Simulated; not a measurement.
# Collinear magnetic orders of EuTaNO2

Wanted: the moments of EuTaNO2 and the energy of each order that was tried.

Calculated with an electronic-structure code; PBEsol with U = 6 eV on Eu f; plane-wave spin-polarised DFT, collinear, default PAW files, self-consistent single point.

## Step 1: The structure

The structure is tetragonal, space group P4/mmm (No. 123). Conventional cell: a = 4.035 Å, b = 4.035 Å, c = 4.109 Å, α = 90.00°, β = 90.00°, γ = 90.00°. Nearest to Eu lie 4 N at 2.85 Å and 8 O at 2.88 Å. Nearest to Ta lie 4 O at 2.02 Å and 2 N at 2.05 Å. Nearest to N lie 2 Ta at 2.05 Å and 4 Eu at 2.85 Å. Nearest to O lie 2 Ta at 2.02 Å and 4 Eu at 2.88 Å. Farther neighbours and most contacts between anions are not listed.

## Step 2: Run 1 (ferro +)

The density is converged from the given moments; the state reached depends on that start.

All moments start parallel, the simplest order.

Input file input.yaml:

```yaml
crystal:
  lattice:
    - [4.03464, 0.0, 0.0]
    - [0.0, 4.03464, 0.0]
    - [0.0, 0.0, 4.109397]
  atoms:
    - { symbol: Eu, position: [0.0, 0.0, 0.0], spin: 7.0 }
    - { symbol: Ta, position: [0.5, 0.5, 0.5] }
    - { symbol: "N", position: [0.5, 0.5, 0.0] }
    - { symbol: O, position: [0.5, 0.0, 0.5] }
    - { symbol: O, position: [0.0, 0.5, 0.5] }
magnetization:
  spin_polarized: true
kpoints:
  mp_grid: { grid: [8, 8, 8] }
hamiltonian:
  xc: pbesol
  hubbard:
    sites: [{ species: Eu, l: f, u_eff: 6.0 }]
    projectors: ortho-atomic
scf:
  occupations: { method: fermi_dirac, width: 0.05 }
  lower_state_search: "off"
checkpoint:
  write: ground.run
  compress: false
  write_wavefunctions: false
  write_every: 100000
output:
  write_density: true
  write_potential: true
  elf: true
  volumetric_format: npy
```

The run is started by

```console
$ dft run input.yaml --threads 4 --pin off --max-ram 8192MiB --backend cpu --events-out ev --progress --plain --runs-dir out
```

Numbers of over 12 decimals in the logs are rounded to 6 here.

The log of the run:

```text
Engine: dft, aarch64-unknown-linux-gnu
Pseudopotentials: kind: paw
Pseudopotential: Eu, paw, valence charge 17, recommended cutoff 420 eV (normal), Eu.paw
Pseudopotential: Ta, paw, valence charge 13, recommended cutoff 420 eV (normal), Ta.paw
Pseudopotential: N, paw, valence charge 5, recommended cutoff 420 eV (normal), N.paw
Pseudopotential: O, paw, valence charge 6, recommended cutoff 420 eV (normal), O.paw
Functional definition: PBEsol
  exchange = pbesol_x
  correlation = pbesol_c
Crystal: 5 atoms, lattice volume = 66.894 Å³
Basis set: ecut = 420 eV, 1325 PW (Γ)
Bands: 33, of which v1, the nominal top of the filled ones, is band 24 counted from 1 (23 counted from 0)
Symmetry: 16 space group operations
Space group: P4/mmm (ITA 123), of the structure as read, at distance tolerance 4.1e-5 Å
Magnetic group: BNS 123.339 (UNI 999), of the structure as read, at distance tolerance 4.1e-5 Å
k-points: 75 of 512
Non-local potential: Eu, projectors of the file, l = 0: 3, l = 1: 2, l = 2: 2, l = 3: 3
Non-local potential: Ta, projectors of the file, l = 0: 3, l = 1: 2, l = 2: 2, l = 3: 1
Non-local potential: N, projectors of the file, l = 0: 2, l = 1: 2, l = 2: 1
Non-local potential: O, projectors of the file, l = 0: 2, l = 1: 2, l = 2: 1
PAW form: soft (Blöchl's): semilocal exchange-correlation on the pseudo side does not see the compensation charge
PAW frozen core: Eu, regenerated for the run's functional, and the local potential with it (the file was generated under x = pbe(κ = 0.804, μ = 0.219515), c = pbe(β = 0.066725))
PAW frozen core: Ta, regenerated for the run's functional, and the local potential with it (the file was generated under x = pbe(κ = 0.804, μ = 0.219515), c = pbe(β = 0.066725))
PAW frozen core: N, regenerated for the run's functional, and the local potential with it (the file was generated under x = pbe(κ = 0.804, μ = 0.219515), c = pbe(β = 0.066725))
PAW frozen core: O, regenerated for the run's functional, and the local potential with it (the file was generated under x = pbe(κ = 0.804, μ = 0.219515), c = pbe(β = 0.066725))
PAW one-centre angular grid: Eu, 590 points (default); XC on 64 Gauss nodes
PAW one-centre angular grid: Ta, 590 points (default); XC on 64 Gauss nodes
PAW one-centre angular grid: N, 110 points (default); XC on 64 Gauss nodes
PAW one-centre angular grid: O, 110 points (default); XC on 64 Gauss nodes
Initial density: superposition of atomic densities (chi_scale 0.1, normalization cell, long waves kept (reshape's long-wave potential 0.01 eV rms))
Starting moments: Σ|m| = 7 μB on 1 of 5 sites
Initial wavefunctions: pseudopotential atomic-orbital guess
Functional: x = pbesol(κ = 0.804, μ = 0.123457), c = pbesol(β = 0.046)
SCF iter   1: F=—  HF=-19977.911775 eV  |F-HF|=—  |Δ(HF+E_count)|=         —  Δρ=2.43e-1 (↑2.43e-1 ↓2.01e-1)  dr2=1.11e1  dr2_m=2.85e1  M=7.000 μB ∫|m|=7.190 μB  β_m=1.00  ethr=3.10e-3  ⟨swp⟩=6.0  Hψ=19807  notcnv=0  defer=2
preconditioner: auto → Resta (q_TF=auto, 2.572 Å⁻¹)  ε∞=5.3  [insulator: Δε(μ)=0.118 eV  Ē_g=13.299 eV  σ=0.050 eV  W_gap=0.51  n_scr=18 (ndim 8)  ℏωp=27.6 eV  f_vac=0.000  D(μ)=0.13/eV (n_scr^D=0)  ε∞_Penn≈5.3]
spin=Collinear: Resta preconditioning applied to the charge; magnetization (m = ρ↑ − ρ↓) channel mixes plain (no charge-response kernel on spin).
SCF iter   2: F=—  HF=-19970.311816 eV  |F-HF|=—  |Δ(HF+E_count)|=    7.60e0  Δρ=3.94e-2 (↑3.94e-2 ↓2.92e-2)  dr2=2.78e0  dr2_m=3.05e-1  M=6.962 μB ∫|m|=7.091 μB  β_m=1.00  ethr=3.10e-3  ⟨swp⟩=3.0  Hψ=12187  notcnv=0  defer=464
preconditioner: auto → Kerker (q_TF=auto, 2.572 Å⁻¹)  [metal: Δε(μ)=0.059 eV  Ē_g=13.115 eV  σ=0.050 eV  W_gap=0.29  n_scr=18 (ndim 8)  ℏωp=27.6 eV  f_vac=0.000  D(μ)=0.70/eV (n_scr^D=0)]
spin=Collinear: Kerker preconditioning applied to the charge; magnetization (m = ρ↑ − ρ↓) channel mixes plain (no charge-response kernel on spin).
SCF iter   3: F=—  HF=-19972.155072 eV  |F-HF|=—  |Δ(HF+E_count)|=    1.84e0  Δρ=1.94e-2 (↑1.94e-2 ↓1.63e-2)  dr2=8.17e-1  dr2_m=1.62e-2  M=6.981 μB ∫|m|=7.100 μB  β_m=1.00  ethr=3.10e-3  ⟨swp⟩=2.6  Hψ=8726  notcnv=0  defer=414
SCF iter   4: F=—  HF=-19973.975352 eV  |F-HF|=—  |Δ(HF+E_count)|=    1.82e0  Δρ=6.00e-3 (↑5.31e-3 ↓6.00e-3)  dr2=1.20e-1  dr2_m=2.21e-3  M=6.997 μB ∫|m|=7.113 μB  β_m=1.00  ethr=1.74e-3  ⟨swp⟩=2.6  Hψ=10004  notcnv=0  defer=398
SCF iter   5: F=—  HF=-19976.311045 eV  |F-HF|=—  |Δ(HF+E_count)|=    2.34e0  Δρ=4.87e-3 (↑3.23e-3 ↓4.87e-3)  dr2=3.15e-2  dr2_m=2.61e-3  M=6.999 μB ∫|m|=7.114 μB  β_m=0.30  ethr=2.55e-4  ⟨swp⟩=3.2  Hψ=9897  notcnv=0  defer=392
Mixer restart at iter 5: flushing history
spin-set hold released at iteration 5 (site moments contracting): the magnetisation degrees of freedom join the quasi-Newton model from the next iteration; the mixer history was flushed
SCF iter   6: F=—  HF=-19976.970519 eV  |F-HF|=—  |Δ(HF+E_count)|=   6.59e-1  Δρ=4.92e-3 (↑2.50e-3 ↓4.92e-3)  dr2=2.67e-2  dr2_m=3.22e-3  M=6.999 μB ∫|m|=7.112 μB  β_m=0.65  ethr=6.70e-5  ⟨swp⟩=2.2  Hψ=10261  notcnv=0  defer=385
SCF iter   7: F=—  HF=-19977.657459 eV  |F-HF|=—  |Δ(HF+E_count)|=   6.87e-1  Δρ=5.04e-3 (↑5.04e-3 ↓1.57e-3)  dr2=1.05e-2  dr2_m=6.12e-3  M=6.997 μB ∫|m|=7.102 μB  β_m=0.58  ethr=5.68e-5  ⟨swp⟩=2.6  Hψ=9583  notcnv=0  defer=385
SCF iter   8: F=—  HF=-19977.653748 eV  |F-HF|=—  |Δ(HF+E_count)|=   3.71e-3  Δρ=1.27e-3 (↑1.23e-3 ↓1.27e-3)  dr2=2.89e-3  dr2_m=6.90e-4  M=6.999 μB ∫|m|=7.106 μB  β_m=0.77  ethr=2.23e-5  ⟨swp⟩=2.3  Hψ=8620  notcnv=0  defer=390
SCF iter   9: F=—  HF=-19977.654448 eV  |F-HF|=—  |Δ(HF+E_count)|=   6.99e-4  Δρ=5.66e-4 (↑5.66e-4 ↓4.14e-4)  dr2=1.03e-3  dr2_m=5.54e-5  M=6.999 μB ∫|m|=7.107 μB  β_m=0.88  ethr=6.14e-6  ⟨swp⟩=1.5  Hψ=6173  notcnv=0  defer=390
SCF iter  10: F=—  HF=-19977.654314 eV  |F-HF|=—  |Δ(HF+E_count)|=   1.34e-4  Δρ=2.50e-4 (↑2.50e-4 ↓2.06e-4)  dr2=2.19e-4  dr2_m=3.51e-6  M=6.999 μB ∫|m|=7.108 μB  β_m=0.94  ethr=2.20e-6  ⟨swp⟩=2.4  Hψ=7276  notcnv=0  defer=390
SCF iter  11: F=—  HF=-19977.654300 eV  |F-HF|=—  |Δ(HF+E_count)|=   1.42e-5  Δρ=2.13e-4 (↑2.13e-4 ↓2.05e-4)  dr2=1.07e-4  dr2_m=4.72e-7  M=6.999 μB ∫|m|=7.108 μB  β_m=0.85  ethr=4.66e-7  ⟨swp⟩=2.1  Hψ=7116  notcnv=0  defer=389
SCF iter  12: F=—  HF=-19977.654274 eV  |F-HF|=—  |Δ(HF+E_count)|=   2.53e-5  Δρ=2.93e-5 (↑2.26e-5 ↓2.93e-5)  dr2=2.92e-6  dr2_m=8.33e-8  M=6.999 μB ∫|m|=7.108 μB  β_m=0.89  ethr=2.27e-7  ⟨swp⟩=2.0  Hψ=6542  notcnv=0  defer=389
SCF iter  13: F=—  HF=-19977.654276 eV  |F-HF|=—  |Δ(HF+E_count)|=   1.38e-6  Δρ=1.02e-5 (↑9.12e-6 ↓1.02e-5)  dr2=4.29e-7  dr2_m=3.17e-9  M=6.999 μB ∫|m|=7.108 μB  β_m=0.94  ethr=6.20e-9  ⟨swp⟩=2.1  Hψ=8075  notcnv=0  defer=389
SCF iter  14: F=—  HF=-19977.654276 eV  |F-HF|=—  |Δ(HF+E_count)|=   5.92e-8  Δρ=7.05e-6 (↑7.05e-6 ↓6.33e-6)  dr2=1.40e-7  dr2_m=1.68e-9  M=6.999 μB ∫|m|=7.108 μB  β_m=0.86  ethr=9.13e-10  ⟨swp⟩=2.1  Hψ=7375  notcnv=0  defer=389
SCF iter  15: F=-19977.654276 eV  HF=-19977.654276 eV  |F-HF|=1.35e-8  |Δ(HF+E_count)|=   9.47e-9  Δρ=3.80e-6 (↑3.80e-6 ↓2.72e-6)  dr2=2.47e-8  dr2_m=1.02e-9  M=6.999 μB ∫|m|=7.108 μB  ethr=2.13e-10  ⟨swp⟩=11.3  Hψ=19026  notcnv=0
SCF 1 converged in 15 iterations: F = -19977.654276 eV  dr2 = 2.47e-8
  greatest PAW one-centre occupation: 1.000 electrons in one spin orbital (limit 2), on the Ta atom at site 1 (counted from 0), in its partial waves of l = 0
SCF converged after 15 iterations
Magnetization: 6.9986 μB (26.9993 up, 20.0007 down)
Absolute magnetization: 7.1080 μB (∫|ρ↑−ρ↓|, with the PAW one-centre terms)
Spin contamination: 0.0092 ħ² per cell (⟨S²⟩ above its minimum at these occupations)
Per-site moments (μB) at R_I (Å): [(6.848412, 1.176830), (0.011073, 0.832144), (-0.030266, 0.84756313125), (-0.011329, 0.832144), (-0.011329, 0.832144)]
Free energy (F): -19977.654276 eV
Harris-Foulkes:  -19977.654276 eV  (|F-HF|=1.35e-8)
Internal energy: -19977.653546 eV  (E = F + TS)
E sigma→0 (E₀):  -19977.653911 eV
Entropy (-TS):   -0.000730 eV (-0.146 meV/atom)
Fermi energy:    13.280402 eV
--- Per-component energies (eV) ---
  E_band       = -86.030784
  E_kinetic    = 1190.482376
  E_local      = -3071.558333  (includes V_loc(G=0)·N_el)
  E_nonlocal   = 644.840341
  E_hartree    = 1136.854732
  E_xc         = -596.444493
  E_vxc        = -666.991991  (∫ρ·V_xc dr)
  E_hubbard    = 0.194721  (on-site DFT+U / exact-exchange correction)
  E_vhub       = -20.509989  (the Hubbard potential's part of the band-sum identity)
  E_paw        = -14991.833161  (= ΣΔE_a)
  E_vpaw       = -436.005952  (= ΣTr[D̂ρ^β])
  E_aug_tail   = 0.005106  (compensation charges beyond the density's cutoff)
  E_ewald      = -4291.093986
  E_core_change = 0.899152  (= ΣΔE_core)
  E_smearing   = -0.000730  (= −TS)
  E_closure    = 0.000000  (closes the sum)
  Σ components = -19977.654276   (vs F -19977.654276, Δ=0.00e0)
--- Band table (eV; the first three rows and the last of 150) ---
  k-point 0 ↑: bands = [... 20 lower, 12.4258, 12.4527, 12.4527, 12.5696, 13.0141, 13.2725, 13.2725, 13.2731, ... 5 higher]
  k-point 1 ↑: bands = [... 20 lower, 12.3801, 12.4270, 12.4270, 12.4523, 12.5128, 12.8017, 12.8017, 13.3680, ... 5 higher]
  k-point 2 ↑: bands = [... 20 lower, 12.2942, 12.3265, 12.3729, 12.3729, 12.4044, 12.6623, 12.6623, 13.5813, ... 5 higher]
  k-point 74 ↓: bands = [... 20 lower, 17.6439, 17.6877, 17.6877, 18.3302, 18.3302, 18.9558, 20.1957, 20.9688, ... 5 higher]
Occupation matrices written to <dir>
```

Elapsed: 10 s, on 4 threads of Arm Neoverse V1, shared host; peak memory 0.62 GiB; 39 s of CPU time.

Site moment by atom:

| atom | site moment (μB) |
| --- | --- |
| Eu1 | 6.85 |
| Ta2 | 0.01 |
| N3 | -0.03 |
| O4 | -0.01 |
| O5 | -0.01 |

The run ends ferromagnetic, with moments up to 6.85 μB.

Spin density in the ac plane at fractional y = 0.500, with atoms of Ta and N and O within 0.2 Å of it.

Ten even steps from '_' (-3.48 × 1e-2 e/Å³) to '@' (0.46 × 1e-2 e/Å³), each cell a mean:
```
@@@@@@%%##++--++--**%%@@@@@@
@@@@@@@@%%####%%####%%@@@@@@
@@@@@@@@%%%%%%%%%%%%%%@@@@@@
%%%%@@@@@@@@@@@@@@@@@@@@%%%%
##%%%%%%@@@@@@@@@@@@@@%%%%##
++##%%%%@@@@@@@@@@@@@@%%%%**
==##%%%%@@@@@@@@@@@@@@%%%%##
==##%%%%@@@@@@@@@@@@@@%%%%**
####%%%%@@@@@@@@@@@@@@%%%%##
%%%%%%@@@@@@@@@@@@@@@@%%%%%%
@@@@@@@@%%%%%%%%%%%%%%@@@@@@
@@@@@@@@%%%%%%%%%%%%%%@@@@@@
@@@@@@@@##**++**==**%%@@@@@@
@@@@@@%%##--__..__==%%@@@@@@
```
Columns run along a (4.0 Å), rows up along c (4.1 Å). Atoms in or near the plane, at fractional coordinates: Ta at (0.50, 0.50), N at (0.50, 0.00), O at (0.00, 0.50).

Valence density in the ac plane at fractional y = 0.500, with atoms of Ta and N and O within 0.2 Å of it. It is the smooth field of the valence electrons, not physical close to the nuclei.

Ten even steps from '0' (0.0 e/Å³) to '9' (7.0 e/Å³), each cell a mean:
```
00000244310000
00000123210000
00000011000000
00000011100000
21000134310011
64101366530025
97212555641148
86212466631136
32000245310012
00000012100000
00000011000000
00000112100000
00000134310000
00000245310000
```
Columns run along a (4.0 Å), rows up along c (4.1 Å). Atoms in or near the plane, at fractional coordinates: Ta at (0.50, 0.50), N at (0.50, 0.00), O at (0.00, 0.50).

ELF in the ac plane at fractional y = 0.500, with atoms of Ta and N and O within 0.2 Å of it. It is the smooth field of the valence electrons, not physical close to the nuclei.

Ten even steps from '_' (0.03) to '@' (0.82), each cell a mean:
```
____::++@@@@**++%%@@%%==..__
____..==%%@@@@@@@@@@**--____
::......==********++--....::
##**--....::------::....==**
@@@@##::::++##%%##==..--%%@@
%%@@%%--==%%##**%%##::++@@@@
==##@@==++%%--__**%%--++@@**
**%%@@====%%++--##%%--++@@%%
@@@@##--::**%%%%%%++..==@@@@
%%##==....::==++==::..::**%%
--::....--==++++++==::....--
____..--##@@@@@@@@%%++::____
____..++@@@@##**%%@@%%==____
____::**@@@@==..**@@%%++..__
```
Columns run along a (4.0 Å), rows up along c (4.1 Å). Atoms in or near the plane, at fractional coordinates: Ta at (0.50, 0.50), N at (0.50, 0.00), O at (0.00, 0.50).

## Step 3: Run 2 (antiferro q=(1/2,1/2,1/2) +−)

Wavevectors q are in fractions of the reciprocal vectors of the first cell as typed.

Opposed moments come next; the k mesh has the same density, so that energies compare.

This order needs a doubled cell of 10 atoms.

input.yaml, the sections that differ from step 2:

```yaml
crystal:
  lattice:
    - [8.06928, 0.0, 0.0]
    - [4.03464, 4.03464, 0.0]
    - [4.03464, 0.0, 4.109397]
  atoms:
    - { symbol: Eu, position: [0.0, 0.0, 0.0], spin: 7.0 }
    - { symbol: Eu, position: [0.5, 0.0, 0.0], spin: -7.0 }
    - { symbol: Ta, position: [0.75, 0.5, 0.5] }
    - { symbol: Ta, position: [0.25, 0.5, 0.5] }
    - { symbol: "N", position: [0.0, 0.5, 0.0] }
    - { symbol: "N", position: [0.5, 0.5, 0.0] }
    - { symbol: O, position: [0.0, 0.0, 0.5] }
    - { symbol: O, position: [0.5, 0.0, 0.5] }
    - { symbol: O, position: [0.5, 0.5, 0.5] }
    - { symbol: O, position: [0.0, 0.5, 0.5] }
kpoints:
  mp_grid: { grid: [4, 8, 8] }
# magnetization, hamiltonian, scf, checkpoint: as in step 2
# output: removed
```

The log of the run:

```text
[...]
Crystal: 10 atoms, lattice volume = 133.788 Å³
Basis set: ecut = 420 eV, 2661 PW (Γ)
Bands: 65, of which v1, the nominal top of the filled ones, is band 47 counted from 1 (46 counted from 0)
Symmetry: 16 space group operations
[...]
k-points: 39 of 256
[...]
Starting moments: Σ|m| = 14 μB on 2 of 10 sites
Starting magnetic order: antiferromagnet; a translation exchanges its spin sublattices: spin-degenerate at every k-point
[...]
SCF iter   1: F=—  HF=-39955.971836 eV  |F-HF|=—  |Δ(HF+E_count)|=         —  Δρ=2.23e-1 (↑2.23e-1 ↓2.23e-1)  dr2=2.22e1  dr2_m=5.70e1  M=0.000 μB ∫|m|=14.146 μB  β_m=1.00  ethr=3.10e-3  ⟨swp⟩=5.6  Hψ=9104  notcnv=0  defer=209
[...]
SCF iter  14: F=-39955.307458 eV  HF=-39955.307458 eV  |F-HF|=2.69e-8  |Δ(HF+E_count)|=   3.49e-8  Δρ=3.15e-6 (↑3.15e-6 ↓3.15e-6)  dr2=4.29e-8  dr2_m=1.75e-9  M=0.000 μB ∫|m|=14.082 μB  ethr=1.06e-10  ⟨swp⟩=3.8  Hψ=6505  notcnv=0
SCF 1 converged in 14 iterations: F = -39955.307458 eV  dr2 = 4.29e-8
[...]
SCF converged after 14 iterations
Magnetization: 0.0000 μB (47.0000 up, 47.0000 down)
Absolute magnetization: 14.0859 μB (∫|ρ↑−ρ↓|, with the PAW one-centre terms)
[...]
Per-site moments (μB) at R_I (Å): [(6.845035, 1.176830), (-6.845035, 1.176830), (1.0629618024513558e-17, 0.832144), (-1.0193673237455689e-17, 0.832144), (5.770681531179117e-16, 0.84756313125), (-5.331332788569548e-16, 0.84756313125), (-2.0052099573125635e-16, 0.832144), (2.6212604947536466e-16, 0.832144), (2.567358687421009e-16, 0.832144), (-2.1172893901742896e-16, 0.832144)]
Free energy (F): -39955.307458 eV
[...]
Internal energy: -39955.306225 eV  (E = F + TS)
E sigma→0 (E₀):  -39955.306842 eV
Entropy (-TS):   -0.001232 eV (-0.123 meV/atom)
Fermi energy:    13.262804 eV
[...]
Occupation matrices written to <dir>
```

Run time: 8.9 s. Hardware: 4 threads; peak memory 0.98 GiB; 34 s of CPU time.

Site moment by atom:

| atom | site moment (μB) |
| --- | --- |
| Eu1 | 6.85 |
| Eu2 | -6.85 |
| Ta3 | 0.00 |
| Ta4 | 0.00 |
| N5 | 0.00 |
| N6 | 0.00 |
| O7 | 0.00 |
| O8 | 0.00 |
| O9 | 0.00 |
| O10 | 0.00 |

The run ends antiferromagnetic, with moments up to 6.85 μB, 0.109 meV an atom above the first run in free energy.

## Step 4: Order 3, typed as antiferro q=(0,1/2,0) +−

A self-consistent run from these starting moments shows which magnetic state they lead to.

This order needs a doubled cell of 10 atoms.

This run holds the same structure in another cell (a 8.069 → 4.035 Å, b 5.706 → 8.069 Å, c 5.759 → 4.109 Å, α 60.3 → 90.0°, β 45.5 → 90.0°, γ 45.0 → 90.0°).

input.yaml, the sections that differ from step 3:

```yaml
crystal:
  lattice:
    - [4.03464, 0.0, 0.0]
    - [0.0, 8.06928, 0.0]
    - [0.0, 0.0, 4.109397]
  atoms:
    - { symbol: Eu, position: [0.0, 0.0, 0.0], spin: 7.0 }
    - { symbol: Eu, position: [0.0, 0.5, 0.0], spin: -7.0 }
    - { symbol: Ta, position: [0.5, 0.25, 0.5] }
    - { symbol: Ta, position: [0.5, 0.75, 0.5] }
    - { symbol: "N", position: [0.5, 0.25, 0.0] }
    - { symbol: "N", position: [0.5, 0.75, 0.0] }
    - { symbol: O, position: [0.5, 0.0, 0.5] }
    - { symbol: O, position: [0.5, 0.5, 0.5] }
    - { symbol: O, position: [0.0, 0.25, 0.5] }
    - { symbol: O, position: [0.0, 0.75, 0.5] }
kpoints:
  mp_grid: { grid: [8, 4, 8] }
# magnetization, hamiltonian, scf, checkpoint: as in step 3
```

The log of the run:

```text
[...]
Crystal: 10 atoms, lattice volume = 133.788 Å³
Basis set: ecut = 420 eV, 2627 PW (Γ)
Bands: 65, of which v1, the nominal top of the filled ones, is band 47 counted from 1 (46 counted from 0)
Symmetry: 8 space group operations
[...]
k-points: 75 of 256
[...]
Starting moments: Σ|m| = 14 μB on 2 of 10 sites
[...]
Free energy (F): -39955.306316 eV
[...]
Internal energy: -39955.305695 eV  (E = F + TS)
E sigma→0 (E₀):  -39955.306006 eV
Entropy (-TS):   -0.000621 eV (-0.062 meV/atom)
Fermi energy:    13.199252 eV
[...]
Occupation matrices written to <dir>
[key lines of the parts left out:]
SCF converged after 14 iterations
Magnetization: 0.0000 μB (47.0000 up, 47.0000 down)
```

Elapsed: 21 s, on 4 threads; peak memory 1.3 GiB.

Site moment by atom:

| atom | site moment (μB) |
| --- | --- |
| Eu1 | 6.85 |
| Eu2 | -6.85 |
| Ta3 | 0.00 |
| Ta4 | 0.00 |
| N5 | 0.00 |
| N6 | 0.00 |
| O7 | -0.01 |
| O8 | 0.01 |
| O9 | 0.00 |
| O10 | 0.00 |

The run ends antiferromagnetic, with moments up to 6.85 μB, 0.224 meV an atom above the first run in free energy.

[end of part 1 of 2]

[Logs and program files are shortened in this print: banners, set-up blocks, solver, clock and traceback lines can be left out without a mark of their own.]

[Logs are printed without paths, hosts, clocks, repeated set-up lines and the standing remarks that a program may print on its own settings, such as how far it seeks lower states.]

[Hosts, paths, dates, database ids (printed as entryN), source tags and the programs' standing remarks are cut or masked in the printed files.]

[Where a cell is said to come from a database of computed structures, the database is the Materials Project.]
